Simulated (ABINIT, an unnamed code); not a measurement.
Planning a run of ABINIT 10.8.3.22 (patched build) on NaCl (Fm-3m). The input:

```
acell 3*1.0 Angstrom
rprim 
  0.000000000000 2.810000000000 2.810000000000
  2.810000000000 0.000000000000 2.810000000000
  2.810000000000 2.810000000000 0.000000000000
ntypat 2
znucl 11 17
natom 2
typat 1 2
xred 
  0.000000000000 0.000000000000 0.000000000000
  0.500000000000 0.500000000000 0.500000000000
pp_dirpath "pseudos"
pseudos "Na.upf, Cl.upf"
ecut 38
ngkpt 6 6 6
nshiftk 1
shiftk 0 0 0
kptopt 1
chksymbreak 0
nband 13
occopt 1
tolvrs 1e-10
nstep 60
prtwf 0
optforces 0
optstress 0
indata_prefix "in"
outdata_prefix "out"
tmpdata_prefix "tmp"
```

The database entry behind the starting cell differs from later determinations by our own check (an axis about 0.4 % short against later determinations), so it need not match the best structure at ambient conditions.

```sh
abinit run.abi > log
```

Question: How long will it take on 1 MPI rank of Arm Neoverse V1, shared host, and how much memory?

It took 21 s; on shared hardware allow 11 s to 42 s. Peak host memory was 0.09 GiB.

[Paths, hosts, dates, memory and timing lines, banners, echoed tables and standing remarks are left out of the program output.]

[Logs are printed without paths, hosts, clocks, repeated set-up lines and the standing remarks that a program may print on its own settings, such as how far it seeks lower states.]

[Runs of the session that timed out or met a known fault of the program may be left out.]

[Hosts, paths, dates, database ids (printed as entryN), source tags and the programs' standing remarks are cut or masked in the printed files.]

[G0W0 gaps are taken among the corrected bands and points alone; a level outside them can change the order at an edge.]

[Where the unnamed code stands beside ABINIT at settings called matched, ABINIT's density can come from a denser mesh and the files from another edition; pairs whose starting gaps differed by over 0.03 eV were left out, so agreement reads better than it is.]
